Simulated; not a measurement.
**C_Si (−2) in a 54-atom cell of SiC (F-43m)**

How does the lattice of SiC (F-43m) respond to C_Si at charge −2, and which states lie at the filling edge? The model is a cell of 54 host atoms with 1 Si taken out and 1 C put in.

Method: plane-wave PAW DFT, r2SCAN; relaxation and single points of a defect supercell at fixed charge in a uniform background.

## Step 1: Set-up

The cell holds 54 atoms: 26 Si and 28 C. Cell: a = 9.242 Å, b = 9.242 Å, c = 9.242 Å, α = 60.0°, β = 60.0°, γ = 60.0°. It derives from SiC (space group F-43m). Nearest the centre at fractional (0.333, 0.667, 0.667): C35 at 0.00 Å, C30 at 1.89 Å, C34 at 1.89 Å, C36 at 1.89 Å, C18 at 1.89 Å, Si25 at 3.08 Å, Si23 at 3.08 Å, Si13 at 3.08 Å. The cell carries charge −2.

Known beforehand: the electronic dielectric constant, 7.06, and the static one, 10.43, computed on the host (DFPT, PBEsol, on the r2SCAN cell), and a cell off the functional's own equilibrium shifts the ionic part.

The cell's shortest repeat is 9.2 Å.

The run is spin-polarised, with the moment locked to 2 μB.

## Step 2: Relaxation, r2SCAN

Each atom starts 0.05 Å or so off its site in a random direction: a symmetric start keeps its symmetry, and would miss off-centre moves and Jahn–Teller distortions. Forces are taken on a 2×2×2 shifted mesh. The cell holds 2 electrons more than the neutral one, with a uniform background that keeps it neutral on the whole. The moment is locked at 2 μB to get this spin state; other moments, where tried, are runs of their own.

Input file qm2_M2.relax/input.yaml:

```yaml
crystal:
  lattice:
    - [0.0, 6.53488873, 6.53488873]
    - [6.53488873, 0.0, 6.53488873]
    - [6.53488873, 6.53488873, 0.0]
  atoms:
    - { symbol: Si, position: [0.0, 0.0, 0.0] }
    - { symbol: C, position: [0.08333333, 0.08333333, 0.08333333] }
    - { symbol: Si, position: [0.0, 0.0, 0.33333333] }
    - { symbol: C, position: [0.08333333, 0.08333333, 0.41666667] }
    - { symbol: Si, position: [0.0, 0.0, 0.66666667] }
    - { symbol: C, position: [0.08333333, 0.08333333, 0.75] }
    - { symbol: Si, position: [0.0, 0.33333333, 0.0] }
    - { symbol: C, position: [0.08333333, 0.41666667, 0.08333333] }
    - { symbol: Si, position: [0.0, 0.33333333, 0.33333333] }
    - { symbol: C, position: [0.08333333, 0.41666667, 0.41666667] }
    - { symbol: Si, position: [0.0, 0.33333333, 0.66666667] }
    - { symbol: C, position: [0.08333333, 0.41666667, 0.75] }
    - { symbol: Si, position: [0.0, 0.66666667, 0.0] }
    - { symbol: C, position: [0.08333333, 0.75, 0.08333333] }
    - { symbol: Si, position: [0.0, 0.66666667, 0.33333333] }
    - { symbol: C, position: [0.08333333, 0.75, 0.41666667] }
    - { symbol: Si, position: [0.0, 0.66666667, 0.66666667] }
    - { symbol: C, position: [0.08333333, 0.75, 0.75] }
    - { symbol: Si, position: [0.33333333, 0.0, 0.0] }
    - { symbol: C, position: [0.41666667, 0.08333333, 0.08333333] }
    - { symbol: Si, position: [0.33333333, 0.0, 0.33333333] }
    - { symbol: C, position: [0.41666667, 0.08333333, 0.41666667] }
    - { symbol: Si, position: [0.33333333, 0.0, 0.66666667] }
    - { symbol: C, position: [0.41666667, 0.08333333, 0.75] }
    - { symbol: Si, position: [0.33333333, 0.33333333, 0.0] }
    - { symbol: C, position: [0.41666667, 0.41666667, 0.08333333] }
    - { symbol: Si, position: [0.33333333, 0.33333333, 0.33333333] }
    - { symbol: C, position: [0.41666667, 0.41666667, 0.41666667] }
    - { symbol: Si, position: [0.33333333, 0.33333333, 0.66666667] }
    - { symbol: C, position: [0.41666667, 0.41666667, 0.75] }
    - { symbol: Si, position: [0.33333333, 0.66666667, 0.0] }
    - { symbol: C, position: [0.41666667, 0.75, 0.08333333] }
    - { symbol: Si, position: [0.33333333, 0.66666667, 0.33333333] }
    - { symbol: C, position: [0.41666667, 0.75, 0.41666667] }
    - { symbol: C, position: [0.33333333, 0.66666667, 0.66666667] }
    - { symbol: C, position: [0.41666667, 0.75, 0.75] }
    - { symbol: Si, position: [0.66666667, 0.0, 0.0] }
    - { symbol: C, position: [0.75, 0.08333333, 0.08333333] }
    - { symbol: Si, position: [0.66666667, 0.0, 0.33333333] }
    - { symbol: C, position: [0.75, 0.08333333, 0.41666667] }
    - { symbol: Si, position: [0.66666667, 0.0, 0.66666667] }
    - { symbol: C, position: [0.75, 0.08333333, 0.75] }
    - { symbol: Si, position: [0.66666667, 0.33333333, 0.0] }
    - { symbol: C, position: [0.75, 0.41666667, 0.08333333] }
    - { symbol: Si, position: [0.66666667, 0.33333333, 0.33333333] }
    - { symbol: C, position: [0.75, 0.41666667, 0.41666667] }
    - { symbol: Si, position: [0.66666667, 0.33333333, 0.66666667] }
    - { symbol: C, position: [0.75, 0.41666667, 0.75] }
    - { symbol: Si, position: [0.66666667, 0.66666667, 0.0] }
    - { symbol: C, position: [0.75, 0.75, 0.08333333] }
    - { symbol: Si, position: [0.66666667, 0.66666667, 0.33333333] }
    - { symbol: C, position: [0.75, 0.75, 0.41666667] }
    - { symbol: Si, position: [0.66666667, 0.66666667, 0.66666667] }
    - { symbol: C, position: [0.75, 0.75, 0.75] }
  host:
    repeats: [3, 3, 3]
    atoms:
      - { symbol: Si, position: [0.0, 0.0, 0.0] }
      - { symbol: C, position: [0.25, 0.25, 0.25] }
total_charge: -2
basis:
  ecutwfc: 500
  xc_grid: 2
hamiltonian:
  xc: r2scan
  pseudopotentials: { kind: paw, paw: { folder: soft_1 } }
kpoints:
  mp_grid: { grid: [2, 2, 2], shift: [0.5, 0.5, 0.5] }
magnetization:
  spin_polarized: true
  initial_magnetization: 2
  spin_locking: { lock_magnetization: hard }
scf:
  occupations: { method: fixed }
  max_iter: 80
output:
  forces: true
  charged_corrections:
    epsilon: 7.06
    static_epsilon: 10.43
    defect_position: [0.333333, 0.666667, 0.666667]
relax:
  f_tol: 0.02
  max_steps: 80
  random_displacement: { amplitude: 0.05, seed: 1929 }
checkpoint:
  write: "../qm2_M2.relax.run"
  compress: false
  write_wavefunctions: true
  write_every: 100000
```

Run with:

```
$ dft run input.yaml --threads 4 --pin off --max-ram 7536MiB --backend cpu --events-out ev --progress --plain --runs-dir out
```

Numbers of over 12 decimals in the logs are rounded to 6 here.

Log:

```text
[... repeated set-up lines and file paths are left out, and long positions are rounded to six places ...]
Warning: This run holds its total moment fixed (magnetization.spin_locking.lock_magnetization: hard) and mixes its density by anderson or broyden (scf.mixing.algorithm, typed or taken by auto). [...]
Engine: dft, x86_64-unknown-linux-gnu
Pseudopotentials: kind: paw
Pseudopotential: Si, paw, valence charge 4, recommended cutoff 500 eV (meta_gga), soft_1/Si.paw
Pseudopotential: C, paw, valence charge 4, recommended cutoff 500 eV (meta_gga), soft_1/C.paw
Functional definition: r2SCAN
  parameter k0 = 0.174
  parameter k1 = 0.065
  parameter a1 = 4.9479
  exchange = r2scan_x(k0 = k0, k1 = k1, a1 = a1)
  correlation = r2scan_c
Crystal: 54 atoms, lattice volume = 558.142 Å³
Basis set: ecut = 500 eV, 14163 PW (Γ), exchange–correlation on 144×144×144 points (8 copies of the dense FFT grid, shifted against one another)
Bands: 164, of which v1, the nominal top of the filled ones, is band 109 counted from 1 (108 counted from 0)
Symmetry: 1 space group operations
k-points: 4 of 8 (time reversal used)
Non-local potential: Si, projectors of the file, l = 0: 2, l = 1: 2, l = 2: 1
Non-local potential: C, projectors of the file, l = 0: 2, l = 1: 2, l = 2: 1
PAW form: soft (Blöchl's): semilocal exchange-correlation on the pseudo side does not see the compensation charge
PAW frozen core: Si, regenerated for the run's functional (the file was generated under x = pbe(κ = 0.804, μ = 0.219515), c = pbe(β = 0.066725))
PAW frozen core: C, regenerated for the run's functional (the file was generated under x = pbe(κ = 0.804, μ = 0.219515), c = pbe(β = 0.066725))
PAW one-centre angular grid: Si, 302 points (default); XC on 160 Gauss nodes
PAW one-centre angular grid: C, 302 points (default); XC on 219 of its mesh's 2255 points in the sphere
Initial density: superposition of atomic densities (chi_scale 0.1, normalization cell)
Starting moments: Σ|m| = 2 μB on 54 of 54 sites
Initial wavefunctions: pseudopotential atomic-orbital guess
Functional: x = r2scan, c = r2scan; τ floored in thin density (d = 2e-4 eV/Å³)
SCF iter   1: F=—  HF=-23679.831057 eV  |F-HF|=—  |Δ(HF+E_count)|=         —  Δρ=6.98e-2 (↑6.78e-2 ↓6.98e-2)  dr2=1.29e2  dr2_τ=3.58e0  dr2_m=3.68e-2  M=2.000 μB ∫|m|=2.000 μB  β_m=1.20  ethr=3.10e-3  ⟨swp⟩=5.0  Hψ=4578  notcnv=0  defer=412
preconditioner: auto → Resta (q_TF=auto, 2.333 Å⁻¹)  ε∞=3.9  [insulator: Δε(μ)=0.240 eV  Ē_g=13.547 eV  n_scr=112 (ndim 8)  ℏωp=23.2 eV  f_vac=0.000  ε∞_Penn≈3.9]
spin=Collinear: Resta preconditioning applied to the charge; magnetization (m = ρ↑ − ρ↓) channel mixes plain (no charge-response kernel on spin).
SCF iter   2: F=—  HF=-23655.265351 eV  |F-HF|=—  |Δ(HF+E_count)|=    2.46e1  Δρ=4.05e-2 (↑4.02e-2 ↓4.05e-2)  dr2=4.25e1  dr2_τ=1.76e-1  dr2_m=7.18e-4  M=2.000 μB ∫|m|=2.026 μB  β_m=1.20  ethr=3.10e-3  ⟨swp⟩=3.0  Hψ=2303  notcnv=0  defer=419  κ⁻¹=1.0e0(r=1)
SCF iter   3: F=—  HF=-23647.467879 eV  |F-HF|=—  |Δ(HF+E_count)|=    7.80e0  Δρ=1.58e-2 (↑1.57e-2 ↓1.58e-2)  dr2=3.83e0  dr2_τ=1.71e-2  dr2_m=2.38e-3  M=2.000 μB ∫|m|=2.052 μB  β_m=1.20  ethr=3.10e-3  ⟨swp⟩=3.0  Hψ=2073  notcnv=0  defer=419  κ⁻¹=6.5e-2(r=2)
SCF iter   4: F=—  HF=-23647.807365 eV  |F-HF|=—  |Δ(HF+E_count)|=   3.39e-1  Δρ=1.02e-2 (↑1.02e-2 ↓1.02e-2)  dr2=1.30e0  dr2_τ=7.17e-3  dr2_m=5.15e-4  M=2.000 μB ∫|m|=2.036 μB  β_m=1.20  ethr=1.76e-3  ⟨swp⟩=3.0  Hψ=1912  notcnv=0  defer=423  κ⁻¹=4.5e-3(r=3)
SCF iter   5: F=—  HF=-23647.997553 eV  |F-HF|=—  |Δ(HF+E_count)|=   1.90e-1  Δρ=1.96e-3 (↑1.81e-3 ↓1.96e-3)  dr2=5.57e-2  dr2_τ=7.71e-4  dr2_m=1.31e-3  M=2.000 μB ∫|m|=2.027 μB  β_m=1.20  ethr=5.95e-4  ⟨swp⟩=2.5  Hψ=1705  notcnv=0  defer=419  κ⁻¹=4.6e-4(r=4)
SCF iter   6: F=—  HF=-23648.016226 eV  |F-HF|=—  |Δ(HF+E_count)|=   1.87e-2  Δρ=8.39e-4 (↑8.39e-4 ↓7.22e-4)  dr2=1.55e-2  dr2_τ=6.60e-5  dr2_m=2.88e-4  M=2.000 μB ∫|m|=2.031 μB  β_m=1.20  ethr=2.55e-5  ⟨swp⟩=2.5  Hψ=1742  notcnv=0  defer=424  κ⁻¹=3.8e-5(r=5)
SCF iter   7: F=—  HF=-23648.016339 eV  |F-HF|=—  |Δ(HF+E_count)|=   1.14e-4  Δρ=6.10e-4 (↑6.10e-4 ↓5.94e-4)  dr2=7.10e-3  dr2_τ=4.33e-5  dr2_m=4.68e-5  M=2.000 μB ∫|m|=2.030 μB  β_m=1.20  ethr=7.11e-6  ⟨swp⟩=2.5  Hψ=1352  notcnv=0  defer=424  κ⁻¹=2.7e-5(r=6)
SCF iter   8: F=—  HF=-23648.017154 eV  |F-HF|=—  |Δ(HF+E_count)|=   8.15e-4  Δρ=2.75e-4 (↑2.75e-4 ↓2.50e-4)  dr2=1.09e-3  dr2_τ=7.74e-6  dr2_m=3.75e-5  M=2.000 μB ∫|m|=2.030 μB  β_m=1.20  ethr=3.26e-6  ⟨swp⟩=2.4  Hψ=1987  notcnv=0  defer=424  κ⁻¹=1.6e-6(r=7)
SCF iter   9: F=—  HF=-23648.017355 eV  |F-HF|=—  |Δ(HF+E_count)|=   2.01e-4  Δρ=1.58e-4 (↑1.57e-4 ↓1.58e-4)  dr2=3.08e-4  dr2_τ=2.10e-6  dr2_m=1.09e-6  M=2.000 μB ∫|m|=2.030 μB  β_m=1.20  ethr=4.99e-7  ⟨swp⟩=2.0  Hψ=1679  notcnv=0  defer=424  κ⁻¹=8.3e-7(r=8)
SCF iter  10: F=—  HF=-23648.017506 eV  |F-HF|=—  |Δ(HF+E_count)|=   1.51e-4  Δρ=3.87e-5 (↑3.87e-5 ↓3.32e-5)  dr2=1.76e-5  dr2_τ=3.59e-7  dr2_m=1.10e-6  M=2.000 μB ∫|m|=2.030 μB  β_m=1.20  ethr=1.41e-7  ⟨swp⟩=2.1  Hψ=1698  notcnv=0  defer=424  κ⁻¹=1.1e-6(r=8)
SCF iter  11: F=—  HF=-23648.017518 eV  |F-HF|=—  |Δ(HF+E_count)|=   1.20e-5  Δρ=1.65e-5 (↑1.65e-5 ↓1.54e-5)  dr2=4.74e-6  dr2_τ=2.56e-8  dr2_m=7.39e-8  M=2.000 μB ∫|m|=2.030 μB  β_m=1.20  ethr=4.59e-9  ⟨swp⟩=4.0  Hψ=3732  notcnv=0  κ⁻¹=1.7e-6(r=8)
SCF iter  12: F=-23648.017517 eV  HF=-23648.017518 eV  |F-HF|=3.74e-7  |Δ(HF+E_count)|=   7.69e-9  Δρ=9.36e-6 (↑8.76e-6 ↓9.36e-6)  dr2=1.35e-6  dr2_τ=7.26e-9  dr2_m=2.13e-8  M=2.000 μB ∫|m|=2.030 μB  ethr=2.17e-9  ⟨swp⟩=3.0  Hψ=2939  notcnv=0
SCF 1 converged in 12 iterations: F = -23648.017517 eV  dr2 = 1.35e-6
  greatest PAW one-centre occupation: 0.707 electrons in one spin orbital (limit 2), on the C atom at site 34 (counted from 0), in its partial waves of l = 0
relax step   1: F+E_penalty+E_count = -23648.01751748 eV  Δ(F+E_penalty+E_count) = +0.000e0 eV  max|allowed force component| = 2.076e0 eV/Å  Δτ_max = 0.0000 Å  (12 SCF iters, dr2 threshold 1.00e-5 eV, accepted)
[... the SCF cycles and remarks between the steps are left out from here to the last step ...]
relax step   2: F+E_penalty+E_count = -23649.77879304 eV  Δ(F+E_penalty+E_count) = -1.761e0 eV  max|allowed force component| = 1.236e0 eV/Å  Δτ_max = 0.1319 Å  (7 SCF iters, dr2 threshold 1.00e-4 eV, accepted)
relax step   3: F+E_penalty+E_count = -23650.49215961 eV  Δ(F+E_penalty+E_count) = -7.134e-1 eV  max|allowed force component| = 8.736e-2 eV/Å  Δτ_max = 0.1089 Å  (8 SCF iters, dr2 threshold 9.55e-5 eV, accepted)
relax step   4: F+E_penalty+E_count = -23650.49630240 eV  Δ(F+E_penalty+E_count) = -4.143e-3 eV  max|allowed force component| = 3.654e-2 eV/Å  Δτ_max = 0.0093 Å  (8 SCF iters, dr2 threshold 4.77e-7 eV, accepted)
relax step   5: F+E_penalty+E_count = -23650.49682211 eV  Δ(F+E_penalty+E_count) = -5.197e-4 eV  max|allowed force component| = 3.323e-2 eV/Å  Δτ_max = 0.0046 Å  (9 SCF iters, accepted)
relax step   6: F+E_penalty+E_count = -23650.49656675 eV  Δ(F+E_penalty+E_count) = +2.554e-4 eV  max|allowed force component| = 4.342e-2 eV/Å  Δτ_max = 0.0045 Å  (8 SCF iters, rejected (line search))
relax step   7: F+E_penalty+E_count = -23650.49724062 eV  Δ(F+E_penalty+E_count) = -4.185e-4 eV  max|allowed force component| = 2.246e-3 eV/Å  Δτ_max = 0.0020 Å  (8 SCF iters, accepted)
SCF iter   1: F=—  HF=-23650.497242 eV  |F-HF|=—  |Δ(HF+E_count)|=         —  Δρ=7.81e-6 (↑7.81e-6 ↓7.71e-6)  dr2=1.25e-6  dr2_τ=2.96e-7  dr2_m=2.25e-8  M=2.000 μB ∫|m|=2.032 μB  β_m=1.20  ethr=4.29e-9  ⟨swp⟩=4.5  Hψ=3281  notcnv=0  defer=393
SCF iter   2: F=—  HF=-23650.497242 eV  |F-HF|=—  |Δ(HF+E_count)|=   2.44e-7  Δρ=5.59e-6 (↑5.59e-6 ↓5.49e-6)  dr2=6.42e-7  dr2_τ=8.41e-10  dr2_m=2.02e-9  M=2.000 μB ∫|m|=2.032 μB  β_m=1.20  ethr=5.71e-10  ⟨swp⟩=2.1  Hψ=1929  notcnv=0  defer=393  κ⁻¹=1.0e0(r=1)
SCF iter   3: F=—  HF=-23650.497242 eV  |F-HF|=—  |Δ(HF+E_count)|=   7.68e-8  Δρ=2.73e-6 (↑2.65e-6 ↓2.73e-6)  dr2=1.47e-7  dr2_τ=2.93e-10  dr2_m=1.24e-10  M=2.000 μB ∫|m|=2.032 μB  β_m=1.20  ethr=2.95e-10  ⟨swp⟩=2.1  Hψ=1640  notcnv=0  defer=393  κ⁻¹=2.5e-1(r=2)
SCF iter   4: F=-23650.497242 eV  HF=-23650.497242 eV  |F-HF|=1.33e-9  |Δ(HF+E_count)|=   6.88e-9  Δρ=1.12e-6 (↑9.57e-7 ↓1.12e-6)  dr2=2.49e-8  dr2_τ=7.21e-11  dr2_m=1.81e-10  M=2.000 μB ∫|m|=2.032 μB  ethr=4.59e-11  ⟨swp⟩=3.9  Hψ=3383  notcnv=0
SCF 8 converged in 4 iterations: F = -23650.497242 eV  dr2 = 2.49e-8
relax step   8: F+E_penalty+E_count = -23650.49724230 eV  Δ(F+E_penalty+E_count) = -1.682e-6 eV  max|allowed force component| = 2.180e-3 eV/Å  Δτ_max = 0.0002 Å  (4 SCF iters, accepted)
NSCF: frozen V_eff on 4 k-points
the band table was solved once a step of the walk had ended and its energy, with any forces and stress, was formed, with the checks that follow a solve (7681 applications of the Hamiltonian). They found nothing against the state; [...]
iter 1 solved again at ethr=1.15e-11 eV; its pass at ethr=3.10e-3 eV (dr2=2.50e-8 eV) is discarded
SCF iter   1: F=—  HF=-23650.497242 eV  |F-HF|=—  |Δ(HF+E_count)|=         —  Δρ=1.12e-6 (↑9.57e-7 ↓1.12e-6)  dr2=2.50e-8  dr2_τ=7.22e-11  dr2_m=1.81e-10  M=2.000 μB ∫|m|=2.032 μB  β_m=1.20  ethr=1.15e-11  ⟨swp⟩=1.0  Hψ=3656  notcnv=0
SCF iter   2: F=-23650.497242 eV  HF=-23650.497242 eV  |F-HF|=6.18e-10  |Δ(HF+E_count)|=   2.10e-9  Δρ=7.88e-7 (↑7.43e-7 ↓7.88e-7)  dr2=1.27e-8  dr2_τ=3.17e-11  dr2_m=2.13e-11  M=2.000 μB ∫|m|=2.032 μB  ethr=1.14e-11  ⟨swp⟩=2.5  Hψ=2451  notcnv=0
SCF 9 converged in 2 iterations: F = -23650.497242 eV  dr2 = 1.27e-8
NSCF: frozen V_eff on 4 k-points
the band table was solved once a step of the walk had ended and its energy, with any forces and stress, was formed, with the checks that follow a solve (4877 applications of the Hamiltonian). They found nothing against the state; [...]
SCF converged after 2 iterations
Stability not checked: this state was not tested for a lower state beside it, because the mixer in use, unlike msr1, does not test its closes by its own steps (another_mixer; see scf.mixing.algorithm and scf.lower_state_search)
Magnetization: 2.0000 μB (110.0000 up, 108.0000 down)
Absolute magnetization: 2.0359 μB (∫|ρ↑−ρ↓|, with the PAW one-centre terms)
Spin contamination: 0.0027 ħ² per cell (⟨S²⟩ above its minimum at these occupations)
Per-site moments (μB) at R_I (Å): [(0.00800167, 0.777535), (0.0057312, 0.777723), (0.00847022, 0.777723), [... 51 left out ...]
Free energy (F): -23650.497242 eV
Harris-Foulkes:  -23650.497242 eV  (|F-HF|=6.18e-10)
Internal energy: -23650.497242 eV  (E = F + TS)
E sigma→0 (E₀):  -23650.497242 eV
Fermi energy:    11.962297 (↑ 12.432076, ↓ 9.160022) eV
--- Per-component energies (eV) ---
  E_band       = 667.291313
  E_kinetic    = 3660.279735
  E_local      = -2652.503213  (includes V_loc(G=0)·N_el)
  E_nonlocal   = 1191.949801
  E_hartree    = 891.723959
  E_xc         = -2742.450012
  E_vxc        = -3209.068898  (∫ρ·V_xc dr)
  E_paw        = -16319.784930  (= ΣΔE_a)
  E_vpaw       = -257.724097  (= ΣTr[D̂ρ^β])
  E_aug_tail   = 0.000385  (compensation charges beyond the density's cutoff)
  E_vtau       = 150.909936  (kinetic-family band-sum trace: ∫τ·v_τ [+ j·A + Jᵃ·Aᵃ] dr)
  E_ewald      = -7677.032039
  E_core_change = -2.680929  (= ΣΔE_core)
  E_smearing   = -0.000000  (= −TS)
  E_closure    = 0.000000  (closes the sum)
  E_deformation_potential = -35.694215  (in the stress; not in F)
  Σ components = -23650.497242   (vs F -23650.497242, Δ=0.00e0)
--- Forces (eV/Å), atoms counted from 1 ---
  atom   1  Si    -0.00007182    -0.00017123    -0.00036727
  atom   2  C     -0.00021152    -0.00001420     0.00012686
  [... 2 atoms left out ...]
  atom   5  Si    -0.00008714    -0.00003936    -0.00032694
  [... 7 atoms left out ...]
  atom  13  Si    -0.00007066    -0.00002672     0.00050481
  [... 4 atoms left out ...]
  atom  18  C     -0.00011186    -0.00005739    -0.00058634
  [... 4 atoms left out ...]
  atom  23  Si    -0.00013290    -0.00033391     0.00019202
  [... 6 atoms left out ...]
  atom  30  C     -0.00019676    -0.00006190     0.00110361
  atom  31  Si     0.00014371    -0.00000702    -0.00053098
  [... 2 atoms left out ...]
  atom  34  C     -0.00085121     0.00051223     0.00043691
  atom  35  C      0.00214092    -0.00057293    -0.00151428
  atom  36  C     -0.00123972     0.00012500     0.00007929
  [... 16 atoms left out ...]
  atom  53  Si     0.00001235     0.00014144     0.00009626
  [... 1 atom left out ...]
  max |Σ_I F_I| component: 2.19e-3 eV/Å
--- Charged-cell corrections in eV (Makov–Payne, q = -2.000 e, ε = 10.430) ---
  F (periodic)     = -23650.497242  (uncorrected; the corrections below are reported, never added to it)
  E_corr1          = +0.968625  (monopole, q²α_M/2εL)
  F Makov-Payne    = -23649.528618  (F + E_corr1; no measured alignment; for a localised charge, not one spread in a band: unchecked)
  no potential alignment in this run, which stands beside a crystal: run the host's input off dft write-host-input, and read the two finished runs by dft place-levels (neither reads a slab, a wire or a sheet, whose cell leaves a vacuum)
--- Band table (eV; the first three rows and the last of 8) ---
  k-point 0 ↑: bands = ["-7.0082", "-6.0294", "-5.4948", "-5.0750", [... 156 left out ...] "17.9739", "17.9741", "18.1724", "18.2324"]
  k-point 1 ↑: bands = ["-6.7117", "-6.2652", "-5.8820", "-5.5711", [... 156 left out ...] "17.7451", "17.8181", "17.8658", "17.8941"]
  [... further k-points left out ...]
--- Relaxed structure (8 steps of the walk, 7 accepted, 0 SCFs on fresh bases) ---
  F+E_penalty+E_count = -23650.49724230 eV   max|allowed force component| = 2.180e-3 eV/Å
  atoms:
    - { symbol: Si, position: [-0.000111, 0.000958, -0.000347] }
    - { symbol: C, position: [0.083450, 0.084240, 0.082866] }
    [... 2 atoms left out ...]
    - { symbol: Si, position: [0.004782, -0.001884, 0.665787] }
    [... 7 atoms left out ...]
    - { symbol: Si, position: [0.004548, 0.666425, -0.003321] }
    [... 4 atoms left out ...]
    - { symbol: C, position: [0.107985, 0.742615, 0.741251] }
    [... 4 atoms left out ...]
    - { symbol: Si, position: [0.331907, -0.001975, 0.665889] }
    [... 6 atoms left out ...]
    - { symbol: C, position: [0.407600, 0.442627, 0.741620] }
    - { symbol: Si, position: [0.332239, 0.666553, -0.002971] }
    [... 2 atoms left out ...]
    - { symbol: C, position: [0.407962, 0.742249, 0.441641] }
    - { symbol: C, position: [0.332648, 0.667276, 0.666271] }
    - { symbol: C, position: [0.408026, 0.742677, 0.741680] }
    [... 16 atoms left out ...]
    - { symbol: Si, position: [0.663379, 0.666879, 0.665561] }
    [... 1 atom left out ...]
```

The job ended after 7.8 min (4 threads of Intel Xeon Platinum 8259CL at 2.50GHz (Skylake/Cascade Lake), shared host; peak memory 3.3 GiB; 30 min of CPU time).

Step by step:

```csv
step,energy less that of the first step (eV),largest force component (eV/Å)
1,0.0000,2.0759
2,-1.7613,1.2364
3,-2.4746,0.0874
4,-2.4788,0.0365
5,-2.4793,0.0332
6,-2.4790,0.0434
7,-2.4797,0.0022
8,-2.4797,0.0022
```

Relaxation step 6 was tried and not accepted.

The atoms that moved most (Å, from the sites as typed, ahead of the random displacement, the mean shift of all atoms taken out):

```csv
atom,dx,dy,dz,length
C34,0.107,0.110,-0.111,0.189
C18,-0.111,0.107,0.110,0.189
C30,0.110,-0.111,0.107,0.189
C36,-0.108,-0.108,-0.108,0.186
Si33,0.030,0.024,-0.016,0.042
Si17,-0.016,0.030,0.024,0.042
Si29,0.024,-0.016,0.030,0.041
Si51,0.029,0.016,-0.023,0.040
```

The largest force component ends at 0.0022 eV/Å, within the tolerance of 0.02 eV/Å. The energy fell by 2.48 eV, counted from the randomly displaced start.

Neighbours of C35 at the end:

```csv
atom,distance (Å)
C34,1.695
C30,1.695
C18,1.695
C36,1.707
Si33,3.037
Si29,3.037
Si17,3.037
Si47,3.043
Si21,3.043
Si13,3.043
Si51,3.044
Si25,3.044
Si5,3.044
Si53,3.051
Si23,3.052
Si31,3.052
```

Among the atoms that came to bonding distance: C18–C35 1.70 Å (from 1.89); C30–C35 1.70 Å (from 1.89); C34–C35 1.70 Å (from 1.89).

(Part 1 of 2 ends here.)

[Logs are printed without paths, hosts, clocks, repeated set-up lines and the standing remarks that a program may print on its own settings, such as how far it seeks lower states.]

[Hosts, paths, dates, database ids (printed as entryN), source tags and the programs' standing remarks are cut or masked in the printed files.]

[A defect's name tells the site on which it was built; relaxed atoms can leave that site.]

[For some hosts the program warned that the k-mesh of the response run may be too coarse for force constants and the static dielectric constant; such warnings are not shown here.]
